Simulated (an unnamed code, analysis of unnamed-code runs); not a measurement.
# Ge3N4 (P6_3/m), nudged elastic band: V_N hop (2.9 Å) (q = +3)

Wanted: path and barrier of a jump of N in Ge3N4 (P6_3/m) at charge +3. The case: V_N hop (2.9 Å), in a cell of 56 host atoms with 1 N taken out.

Main program and level: unnamed code; plane-wave PAW DFT, PBEsol; nudged elastic band between two relaxed defect structures at fixed charge in a uniform background.

## 1. The structure

The cell holds 55 atoms: 24 Ge and 31 N. Cell: a = 8.056 Å, b = 8.056 Å, c = 12.339 Å, α = 90.0°, β = 90.0°, γ = 120.0°. It derives from Ge3N4 (space group P6_3/m). Nearest the centre at fractional (0.332, 0.846, 0.562): Ge34 at 1.13 Å, N40 at 1.45 Å, Ge30 at 2.17 Å, N26 at 2.63 Å, N39 at 2.63 Å, Ge33 at 2.82 Å, Ge19 at 2.82 Å, N23 at 2.84 Å. The cell carries charge +3.

As a file:

```xyz
55
Lattice="8.0563 0.0000 0.0000 -4.0281 6.9770 0.0000 0.0000 0.0000 12.3387" Properties=species:S:1:pos:R:3 pbc="T T T"
Ge    5.7361    1.6549    2.3135
Ge    1.4349    5.7951    0.7712
Ge    0.2731    2.8368    0.7712
Ge    3.7550    4.1402    2.3135
Ge    2.5933    1.1819    2.3135
Ge   -1.7080    5.3221    0.7712
N     4.0281    2.3257    2.3135
N     0.0000    4.6513    0.7712
N     1.4703    6.7973    2.3135
N     2.9048    4.6719    0.7712
N     6.6217    2.1253    0.7712
N    -2.5936    4.8516    2.3135
N     2.5579    0.1797    0.7712
N     1.1233    2.3050    2.3135
Ge    5.7361    1.6549    5.3982
Ge    1.4349    5.7951    3.8559
Ge    0.2731    2.8368    3.8559
Ge    3.7550    4.1402    5.3982
Ge    2.5933    1.1819    5.3982
Ge   -1.7080    5.3221    3.8559
N     4.0281    2.3257    5.3982
N     0.0000    4.6513    3.8559
N     1.4703    6.7973    5.3982
N     2.9048    4.6719    3.8559
N     6.6217    2.1253    3.8559
N    -2.5936    4.8516    5.3982
N     2.5579    0.1797    3.8559
N     1.1233    2.3050    5.3982
Ge    5.7361    1.6549    8.4829
Ge    1.4349    5.7951    6.9405
Ge    0.2731    2.8368    6.9405
Ge    3.7550    4.1402    8.4829
Ge    2.5933    1.1819    8.4829
Ge   -1.7080    5.3221    6.9405
N     4.0281    2.3257    8.4829
N     1.4703    6.7973    8.4829
N     2.9048    4.6719    6.9405
N     6.6217    2.1253    6.9405
N    -2.5936    4.8516    8.4829
N     2.5579    0.1797    6.9405
N     1.1233    2.3050    8.4829
Ge    5.7361    1.6549   11.5676
Ge    1.4349    5.7951   10.0252
Ge    0.2731    2.8368   10.0252
Ge    3.7550    4.1402   11.5676
Ge    2.5933    1.1819   11.5676
Ge   -1.7080    5.3221   10.0252
N     4.0281    2.3257   11.5676
N     0.0000    4.6513   10.0252
N     1.4703    6.7973   11.5676
N     2.9048    4.6719   10.0252
N     6.6217    2.1253   10.0252
N    -2.5936    4.8516   11.5676
N     2.5579    0.1797   10.0252
N     1.1233    2.3050   11.5676
```

The cell's shortest repeat is 8.1 Å.

## 2. Relaxation of the start point, charge +3

A barrier is counted from a minimum, so both ends are relaxed first. Small random displacements break the symmetry of the ideal sites, so that the defect can distort if it gains by it. The charge of +3 is set by the electron count, and a uniform background keeps the cell neutral.

Contents of qp3.start/input.yaml:

```yaml
crystal:
  lattice:
    - [8.05628999, -3.0e-08, 0.0]
    - [-4.02814497, 6.97695181, 0.0]
    - [0.0, 0.0, 12.33873077]
  atoms:
    - { symbol: Ge, position: [0.83060314, 0.23719522, 0.1875] }
    - { symbol: Ge, position: [0.59340793, 0.83060314, 0.0625] }
    - { symbol: Ge, position: [0.23719522, 0.40659207, 0.0625] }
    - { symbol: Ge, position: [0.76280478, 0.59340793, 0.1875] }
    - { symbol: Ge, position: [0.40659207, 0.16939686, 0.1875] }
    - { symbol: Ge, position: [0.16939686, 0.76280478, 0.0625] }
    - { symbol: "N", position: [0.66666667, 0.33333333, 0.1875] }
    - { symbol: "N", position: [0.33333333, 0.66666667, 0.0625] }
    - { symbol: "N", position: [0.66962347, 0.97424692, 0.1875] }
    - { symbol: "N", position: [0.69537655, 0.66962347, 0.0625] }
    - { symbol: "N", position: [0.97424692, 0.30462345, 0.0625] }
    - { symbol: "N", position: [0.02575308, 0.69537655, 0.1875] }
    - { symbol: "N", position: [0.33037653, 0.02575308, 0.0625] }
    - { symbol: "N", position: [0.30462345, 0.33037653, 0.1875] }
    - { symbol: Ge, position: [0.83060314, 0.23719522, 0.4375] }
    - { symbol: Ge, position: [0.59340793, 0.83060314, 0.3125] }
    - { symbol: Ge, position: [0.23719522, 0.40659207, 0.3125] }
    - { symbol: Ge, position: [0.76280478, 0.59340793, 0.4375] }
    - { symbol: Ge, position: [0.40659207, 0.16939686, 0.4375] }
    - { symbol: Ge, position: [0.16939686, 0.76280478, 0.3125] }
    - { symbol: "N", position: [0.66666667, 0.33333333, 0.4375] }
    - { symbol: "N", position: [0.33333333, 0.66666667, 0.3125] }
    - { symbol: "N", position: [0.66962347, 0.97424692, 0.4375] }
    - { symbol: "N", position: [0.69537655, 0.66962347, 0.3125] }
    - { symbol: "N", position: [0.97424692, 0.30462345, 0.3125] }
    - { symbol: "N", position: [0.02575308, 0.69537655, 0.4375] }
    - { symbol: "N", position: [0.33037653, 0.02575308, 0.3125] }
    - { symbol: "N", position: [0.30462345, 0.33037653, 0.4375] }
    - { symbol: Ge, position: [0.83060314, 0.23719522, 0.6875] }
    - { symbol: Ge, position: [0.59340793, 0.83060314, 0.5625] }
    - { symbol: Ge, position: [0.23719522, 0.40659207, 0.5625] }
    - { symbol: Ge, position: [0.76280478, 0.59340793, 0.6875] }
    - { symbol: Ge, position: [0.40659207, 0.16939686, 0.6875] }
    - { symbol: Ge, position: [0.16939686, 0.76280478, 0.5625] }
    - { symbol: "N", position: [0.66666667, 0.33333333, 0.6875] }
    - { symbol: "N", position: [0.66962347, 0.97424692, 0.6875] }
    - { symbol: "N", position: [0.69537655, 0.66962347, 0.5625] }
    - { symbol: "N", position: [0.97424692, 0.30462345, 0.5625] }
    - { symbol: "N", position: [0.02575308, 0.69537655, 0.6875] }
    - { symbol: "N", position: [0.33037653, 0.02575308, 0.5625] }
    - { symbol: "N", position: [0.30462345, 0.33037653, 0.6875] }
    - { symbol: Ge, position: [0.83060314, 0.23719522, 0.9375] }
    - { symbol: Ge, position: [0.59340793, 0.83060314, 0.8125] }
    - { symbol: Ge, position: [0.23719522, 0.40659207, 0.8125] }
    - { symbol: Ge, position: [0.76280478, 0.59340793, 0.9375] }
    - { symbol: Ge, position: [0.40659207, 0.16939686, 0.9375] }
    - { symbol: Ge, position: [0.16939686, 0.76280478, 0.8125] }
    - { symbol: "N", position: [0.66666667, 0.33333333, 0.9375] }
    - { symbol: "N", position: [0.33333333, 0.66666667, 0.8125] }
    - { symbol: "N", position: [0.66962347, 0.97424692, 0.9375] }
    - { symbol: "N", position: [0.69537655, 0.66962347, 0.8125] }
    - { symbol: "N", position: [0.97424692, 0.30462345, 0.8125] }
    - { symbol: "N", position: [0.02575308, 0.69537655, 0.9375] }
    - { symbol: "N", position: [0.33037653, 0.02575308, 0.8125] }
    - { symbol: "N", position: [0.30462345, 0.33037653, 0.9375] }
total_charge: 3
basis:
  ecutwfc: 420
  xc_grid: 2
hamiltonian:
  xc: pbesol
kpoints:
  mp_grid: { grid: [1, 1, 1], shift: [0.25, 0.25, 0.25] }
scf:
  occupations: { method: fixed }
  max_iter: 150
output:
  forces: true
relax:
  f_tol: 0.02
  max_steps: 70
  random_displacement: { amplitude: 0.03, seed: 2578 }
```

Started as:

```sh
$ dft run input.yaml --threads 4 --pin off --max-ram 14131MiB --backend cpu --events-out ev --progress --plain --runs-dir out
```

Numbers of over 12 decimals in the logs are rounded to 6 here.

Log:

```text
[... repeated set-up lines and file paths are left out, and long positions are rounded to six places ...]
The last accepted step is kept in <dir> (removed where the run ends without a failure and the disk answers)
Engine: dft, aarch64-unknown-linux-gnu
Pseudopotentials: kind: paw
Pseudopotential: Ge, paw, valence charge 14, recommended cutoff 420 eV (normal), Ge.paw
Pseudopotential: N, paw, valence charge 5, recommended cutoff 420 eV (normal), N.paw
Functional definition: PBEsol
  exchange = pbesol_x
  correlation = pbesol_c
Crystal: 55 atoms, lattice volume = 693.540 Å³
Basis set: ecut = 420 eV, 13655 PW (Γ), exchange–correlation on 108×108×180 points (8 copies of the dense FFT grid, shifted against one another)
Bands: 299, of which v1, the nominal top of the filled ones, is band 244 counted from 1 (243 counted from 0)
Symmetry: 1 space group operations
k-points: 1
Non-local potential: Ge, projectors of the file, l = 0: 2, l = 1: 2, l = 2: 3, l = 3: 1
Non-local potential: N, projectors of the file, l = 0: 2, l = 1: 2, l = 2: 1
PAW form: soft (Blöchl's): semilocal exchange-correlation on the pseudo side does not see the compensation charge
PAW frozen core: Ge, regenerated for the run's functional, and the local potential with it (the file was generated under x = pbe(κ = 0.804, μ = 0.219515), c = pbe(β = 0.066725))
PAW frozen core: N, regenerated for the run's functional, and the local potential with it (the file was generated under x = pbe(κ = 0.804, μ = 0.219515), c = pbe(β = 0.066725))
PAW one-centre angular grid: Ge, 590 points (default); XC on 64 Gauss nodes
PAW one-centre angular grid: N, 110 points (default); XC on 64 Gauss nodes
Initial density: superposition of atomic densities (neutral atoms scaled as one to the charged cell's electrons: chi_scale 0, normalization atom), corrected by the library's trained network
Initial wavefunctions: pseudopotential atomic-orbital guess
Functional: x = pbesol(κ = 0.804, μ = 0.123457), c = pbesol(β = 0.046)
SCF iter   1: F=—  HF=-113850.528785 eV  |F-HF|=—  |Δ(HF+E_count)|=         —  Δρ=3.01e-2  dr2=7.15e0  ethr=1.77e-3  ⟨swp⟩=5.0  Hψ=905  notcnv=0  defer=53
preconditioner: auto → Resta (q_TF=auto, 2.573 Å⁻¹)  ε∞=3.1  [insulator: Δε(μ)=0.144 eV  Ē_g=21.732 eV  n_scr=196 (ndim 8)  ℏωp=31.1 eV  f_vac=0.076  ε∞_Penn≈3.1]
SCF iter   2: F=—  HF=-113850.081682 eV  |F-HF|=—  |Δ(HF+E_count)|=   4.47e-1  Δρ=2.68e-2  dr2=8.82e0  ethr=1.47e-3  ⟨swp⟩=2.0  Hψ=445  notcnv=0  defer=53
SCF iter   3: F=—  HF=-113849.008489 eV  |F-HF|=—  |Δ(HF+E_count)|=    1.07e0  Δρ=1.61e-2  dr2=3.43e0  ethr=1.47e-3  ⟨swp⟩=2.0  Hψ=344  notcnv=0  defer=53
SCF iter   4: F=—  HF=-113849.024125 eV  |F-HF|=—  |Δ(HF+E_count)|=   1.56e-2  Δρ=1.66e-2  dr2=3.33e0  ethr=7.04e-4  ⟨swp⟩=2.0  Hψ=349  notcnv=0  defer=52
SCF iter   5: F=—  HF=-113848.756777 eV  |F-HF|=—  |Δ(HF+E_count)|=   2.67e-1  Δρ=8.75e-3  dr2=1.31e0  ethr=6.82e-4  ⟨swp⟩=1.0  Hψ=248  notcnv=0  defer=52
SCF iter   6: F=—  HF=-113848.764990 eV  |F-HF|=—  |Δ(HF+E_count)|=   8.21e-3  Δρ=1.39e-2  dr2=2.32e0  ethr=2.69e-4  ⟨swp⟩=2.0  Hψ=281  notcnv=0  defer=53
SCF iter   7: F=—  HF=-113848.636362 eV  |F-HF|=—  |Δ(HF+E_count)|=   1.29e-1  Δρ=7.36e-3  dr2=7.02e-1  ethr=2.69e-4  ⟨swp⟩=2.0  Hψ=249  notcnv=0  defer=52
SCF iter   8: F=—  HF=-113848.626604 eV  |F-HF|=—  |Δ(HF+E_count)|=   9.76e-3  Δρ=7.78e-3  dr2=8.34e-1  ethr=1.44e-4  ⟨swp⟩=2.0  Hψ=327  notcnv=0  defer=52
SCF iter   9: F=—  HF=-113848.606403 eV  |F-HF|=—  |Δ(HF+E_count)|=   2.02e-2  Δρ=3.63e-3  dr2=1.57e-1  ethr=1.44e-4  ⟨swp⟩=1.0  Hψ=248  notcnv=0  defer=52
SCF iter  10: F=—  HF=-113848.610934 eV  |F-HF|=—  |Δ(HF+E_count)|=   4.53e-3  Δρ=3.84e-3  dr2=1.87e-1  ethr=3.22e-5  ⟨swp⟩=2.0  Hψ=249  notcnv=0  defer=52
SCF iter  11: F=—  HF=-113848.605366 eV  |F-HF|=—  |Δ(HF+E_count)|=   5.57e-3  Δρ=2.32e-3  dr2=8.88e-2  ethr=3.22e-5  ⟨swp⟩=1.0  Hψ=248  notcnv=0  defer=52
SCF iter  12: F=—  HF=-113848.602198 eV  |F-HF|=—  |Δ(HF+E_count)|=   3.17e-3  Δρ=1.58e-3  dr2=3.52e-2  ethr=1.82e-5  ⟨swp⟩=1.0  Hψ=248  notcnv=0  defer=52
SCF iter  13: F=—  HF=-113848.603214 eV  |F-HF|=—  |Δ(HF+E_count)|=   1.02e-3  Δρ=2.91e-3  dr2=1.21e-1  ethr=7.21e-6  ⟨swp⟩=1.0  Hψ=248  notcnv=0  defer=52  recentre
SCF iter  14: F=—  HF=-113848.601739 eV  |F-HF|=—  |Δ(HF+E_count)|=   1.47e-3  Δρ=1.05e-3  dr2=1.81e-2  ethr=7.21e-6  ⟨swp⟩=1.0  Hψ=248  notcnv=0  defer=52
SCF iter  15: F=—  HF=-113848.601449 eV  |F-HF|=—  |Δ(HF+E_count)|=   2.90e-4  Δρ=3.02e-4  dr2=1.05e-3  ethr=3.71e-6  ⟨swp⟩=1.0  Hψ=248  notcnv=0  defer=52
SCF iter  16: F=—  HF=-113848.601583 eV  |F-HF|=—  |Δ(HF+E_count)|=   1.34e-4  Δρ=3.46e-4  dr2=1.41e-3  ethr=2.15e-7  ⟨swp⟩=1.0  Hψ=299  notcnv=0  defer=51
SCF iter  17: F=—  HF=-113848.601602 eV  |F-HF|=—  |Δ(HF+E_count)|=   1.86e-5  Δρ=3.50e-4  dr2=1.46e-3  ethr=2.15e-7  ⟨swp⟩=1.0  Hψ=248  notcnv=0  defer=51
SCF iter  18: F=—  HF=-113848.601591 eV  |F-HF|=—  |Δ(HF+E_count)|=   1.07e-5  Δρ=1.53e-4  dr2=2.55e-4  ethr=2.15e-7  ⟨swp⟩=1.0  Hψ=248  notcnv=0  defer=51
SCF iter  19: F=—  HF=-113848.601595 eV  |F-HF|=—  |Δ(HF+E_count)|=   3.60e-6  Δρ=6.57e-5  dr2=4.68e-5  ethr=5.23e-8  ⟨swp⟩=1.0  Hψ=248  notcnv=0  defer=51
SCF iter  20: F=—  HF=-113848.601599 eV  |F-HF|=—  |Δ(HF+E_count)|=   4.48e-6  Δρ=3.92e-5  dr2=1.68e-5  ethr=9.60e-9  ⟨swp⟩=1.0  Hψ=248  notcnv=0  defer=51
SCF iter  21: F=-113848.601603 eV  HF=-113848.601605 eV  |F-HF|=1.67e-6  |Δ(HF+E_count)|=   5.43e-6  Δρ=2.20e-5  dr2=5.90e-6  ethr=2.05e-9  ⟨swp⟩=3.0  Hψ=638  notcnv=0
SCF 1 converged in 21 iterations: F = -113848.601603 eV  dr2 = 5.90e-6
  greatest PAW one-centre occupation: 0.999 electrons in one spin orbital (limit 2), on the Ge atom at site 5 (counted from 0), in its partial waves of l = 2
relax step   1: F+E_penalty+E_count = -113848.60160294 eV  Δ(F+E_penalty+E_count) = +0.000e0 eV  max|allowed force component| = 1.823e0 eV/Å  Δτ_max = 0.0000 Å  (21 SCF iters, dr2 threshold 1.00e-5 eV, accepted)
[... the SCF cycles and remarks between the steps are left out from here to the last step ...]
relax step   2: F+E_penalty+E_count = -113849.17170710 eV  Δ(F+E_penalty+E_count) = -5.701e-1 eV  max|allowed force component| = 9.388e-1 eV/Å  Δτ_max = 0.0682 Å  (14 SCF iters, dr2 threshold 1.00e-4 eV, accepted)
relax step   3: F+E_penalty+E_count = -113849.74638084 eV  Δ(F+E_penalty+E_count) = -5.747e-1 eV  max|allowed force component| = 8.489e-1 eV/Å  Δτ_max = 0.2000 Å  (15 SCF iters, dr2 threshold 5.51e-5 eV, accepted)
relax step   4: F+E_penalty+E_count = -113850.37899432 eV  Δ(F+E_penalty+E_count) = -6.326e-1 eV  max|allowed force component| = 9.118e-1 eV/Å  Δτ_max = 0.1987 Å  (7 SCF iters, dr2 threshold 1.00e-4 eV, accepted)
relax step   5: F+E_penalty+E_count = -113850.66176185 eV  Δ(F+E_penalty+E_count) = -2.828e-1 eV  max|allowed force component| = 4.278e-1 eV/Å  Δτ_max = 0.1912 Å  (6 SCF iters, dr2 threshold 1.00e-4 eV, accepted)
relax step   6: F+E_penalty+E_count = -113850.72514828 eV  Δ(F+E_penalty+E_count) = -6.339e-2 eV  max|allowed force component| = 2.591e-1 eV/Å  Δτ_max = 0.0839 Å  (6 SCF iters, dr2 threshold 4.03e-5 eV, accepted)
relax step   7: F+E_penalty+E_count = -113850.72777938 eV  Δ(F+E_penalty+E_count) = -2.631e-3 eV  max|allowed force component| = 2.058e-1 eV/Å  Δτ_max = 0.0559 Å  (6 SCF iters, dr2 threshold 1.48e-5 eV, accepted)
relax step   8: F+E_penalty+E_count = -113850.74707003 eV  Δ(F+E_penalty+E_count) = -1.929e-2 eV  max|allowed force component| = 1.891e-2 eV/Å  Δτ_max = 0.0306 Å  (5 SCF iters, dr2 threshold 1.55e-5 eV, accepted)
iter 1 solved again at ethr=1.54e-9 eV; its pass at ethr=3.10e-3 eV (dr2=7.51e-6 eV) is discarded
SCF iter   1: F=—  HF=-113850.747229 eV  |F-HF|=—  |Δ(HF+E_count)|=         —  Δρ=3.03e-5  dr2=7.51e-6  ethr=1.54e-9  ⟨swp⟩=1.0  Hψ=660  notcnv=0  defer=51
SCF iter   2: F=—  HF=-113850.747071 eV  |F-HF|=—  |Δ(HF+E_count)|=   1.58e-4  Δρ=1.42e-5  dr2=1.97e-6  ethr=1.54e-9  ⟨swp⟩=2.0  Hψ=492  notcnv=0  defer=51
SCF iter   3: F=—  HF=-113850.747072 eV  |F-HF|=—  |Δ(HF+E_count)|=   8.35e-7  Δρ=8.67e-6  dr2=8.03e-7  ethr=4.03e-10  ⟨swp⟩=2.0  Hψ=307  notcnv=0  defer=51
SCF iter   4: F=—  HF=-113850.747073 eV  |F-HF|=—  |Δ(HF+E_count)|=   8.06e-7  Δρ=4.06e-6  dr2=1.36e-7  ethr=1.65e-10  ⟨swp⟩=2.0  Hψ=372  notcnv=0  defer=51
SCF iter   5: F=-113850.747073 eV  HF=-113850.747073 eV  |F-HF|=2.51e-8  |Δ(HF+E_count)|=   8.64e-9  Δρ=1.08e-6  dr2=1.03e-8  ethr=2.05e-11  ⟨swp⟩=4.0  Hψ=863  notcnv=0
SCF 9 converged in 5 iterations: F = -113850.747073 eV  dr2 = 1.03e-8
relax step   9: F+E_penalty+E_count = -113850.74707309 eV  Δ(F+E_penalty+E_count) = -3.055e-6 eV  max|allowed force component| = 1.888e-2 eV/Å  Δτ_max = 0.0000 Å  (5 SCF iters, accepted)
SCF converged after 5 iterations
Free energy (F): -113850.747073 eV
Harris-Foulkes:  -113850.747073 eV  (|F-HF|=2.51e-8)
Internal energy: -113850.747073 eV  (E = F + TS)
E sigma→0 (E₀):  -113850.747073 eV
Fermi energy:    8.493012 eV
--- Per-component energies (eV) ---
  E_band       = -3380.172543
  E_kinetic    = 6712.663910
  E_local      = -67371.999779  (includes V_loc(G=0)·N_el)
  E_nonlocal   = 11621.700071
  E_hartree    = 28909.283866
  E_xc         = -3600.378468
  E_vxc        = -3857.347860  (∫ρ·V_xc dr)
  E_paw        = -51412.145014  (= ΣΔE_a)
  E_vpaw       = -8303.765703  (= ΣTr[D̂ρ^β])
  E_aug_tail   = 0.009085  (compensation charges beyond the density's cutoff)
  E_ewald      = -38732.782277
  E_core_change = 22.901533  (= ΣΔE_core)
  E_smearing   = -0.000000  (= −TS)
  E_closure    = 0.000000  (closes the sum)
  E_deformation_potential = 47.961448  (in the stress; not in F)
  Σ components = -113850.747073   (vs F -113850.747073, Δ=0.00e0)
--- Forces (eV/Å), atoms counted from 1 ---
  atom   1  Ge     0.00735690     0.01055507    -0.00868956
  atom   2  Ge    -0.00471623    -0.00086089    -0.00115639
  [... 16 atoms left out ...]
  atom  19  Ge    -0.00295598    -0.00041320    -0.00318949
  [... 3 atoms left out ...]
  atom  23  N     -0.00449635     0.00003681     0.00748655
  [... 2 atoms left out ...]
  atom  26  N      0.00293882    -0.00787704     0.00703998
  [... 3 atoms left out ...]
  atom  30  Ge     0.00603816    -0.00327587    -0.01038914
  atom  31  Ge    -0.00397553    -0.00847613    -0.00987181
  [... 1 atom left out ...]
  atom  33  Ge     0.00020635     0.00075893    -0.00501352
  atom  34  Ge     0.00394739     0.01888141    -0.00987113
  [... 1 atom left out ...]
  atom  36  N     -0.00376701     0.00569872     0.00117049
  [... 2 atoms left out ...]
  atom  39  N     -0.00082917    -0.00745997     0.00052404
  atom  40  N     -0.00711063    -0.00614163     0.00840807
  [... 15 atoms left out ...]
  max |Σ_I F_I| component: 4.49e-5 eV/Å
--- Relaxed structure (9 steps of the walk, 9 accepted, 0 SCFs on fresh bases) ---
  F+E_penalty+E_count = -113850.74707309 eV   max|allowed force component| = 1.888e-2 eV/Å
  atoms:
    - { symbol: Ge, position: [0.830825, 0.238179, 0.185954] }
    - { symbol: Ge, position: [0.593809, 0.830264, 0.062344] }
    [... 16 atoms left out ...]
    - { symbol: Ge, position: [0.414590, 0.161326, 0.432651] }
    [... 3 atoms left out ...]
    - { symbol: N, position: [0.683759, 0.985822, 0.434767] }
    [... 2 atoms left out ...]
    - { symbol: N, position: [0.013932, 0.698930, 0.435523] }
    [... 3 atoms left out ...]
    - { symbol: Ge, position: [0.671658, 0.878721, 0.562354] }
    - { symbol: Ge, position: [0.203697, 0.324277, 0.562364] }
    [... 1 atom left out ...]
    - { symbol: Ge, position: [0.414623, 0.161409, 0.692085] }
    - { symbol: Ge, position: [0.121371, 0.794550, 0.562352] }
    [... 1 atom left out ...]
    - { symbol: N, position: [0.683742, 0.985877, 0.689882] }
    [... 2 atoms left out ...]
    - { symbol: N, position: [0.013956, 0.698432, 0.689072] }
    - { symbol: N, position: [0.336916, 0.021842, 0.562356] }
    [... 15 atoms left out ...]
```

Elapsed: 78 s, on 4 threads of Arm Neoverse V2, shared host; peak memory 1.3 GiB.

Relaxation path:

| step | energy less that of the first step (eV) | largest force component (eV/Å) |
| --- | --- | --- |
| 1 | 0.0000 | 1.8226 |
| 2 | -0.5701 | 0.9388 |
| 3 | -1.1448 | 0.8489 |
| 4 | -1.7774 | 0.9118 |
| 5 | -2.0602 | 0.4278 |
| 6 | -2.1235 | 0.2591 |
| 7 | -2.1262 | 0.2058 |
| 8 | -2.1455 | 0.0189 |
| 9 | -2.1455 | 0.0189 |

The atoms that moved most (Å, from the sites as typed, ahead of the random displacement, the mean shift of all atoms taken out):

| atom | dx | dy | dz | length |
| --- | --- | --- | --- | --- |
| Ge31 | 0.062 | -0.574 | 0.000 | 0.577 |
| Ge34 | -0.514 | 0.222 | 0.000 | 0.560 |
| Ge30 | 0.437 | 0.336 | 0.000 | 0.551 |
| N22 | -0.001 | -0.007 | 0.277 | 0.277 |
| N49 | -0.001 | -0.007 | -0.274 | 0.274 |
| N28 | 0.027 | -0.123 | -0.024 | 0.128 |
| Ge29 | 0.002 | 0.113 | 0.059 | 0.127 |
| Ge15 | 0.002 | 0.112 | -0.059 | 0.127 |

Neighbours of N40 at the end:

| atom | distance (Å) |
| --- | --- |
| Ge34 | 1.786 |
| Ge19 | 1.874 |
| Ge33 | 1.875 |
| N28 | 2.959 |
| N41 | 2.961 |
| N35 | 2.985 |
| N21 | 2.986 |
| N26 | 3.036 |
| N39 | 3.037 |

Numbers from this step:

| Quantity | Value |
| --- | --- |
| free energy | -113850.7471 eV |
| r.m.s. move of the farther half of the atoms | 0.03742 Å |
| largest move from the ideal geometry of this structure, a common shift of the far atoms taken out | 0.5823 Å |

The relaxation gained 2.145 eV and ended with a largest force component of 0.019 eV/Å.

(Part 1 of 4 ends here.)

[Logs are printed without paths, hosts, clocks, repeated set-up lines and the standing remarks that a program may print on its own settings, such as how far it seeks lower states.]

[Hosts, paths, dates, database ids (printed as entryN), source tags and the programs' standing remarks are cut or masked in the printed files.]
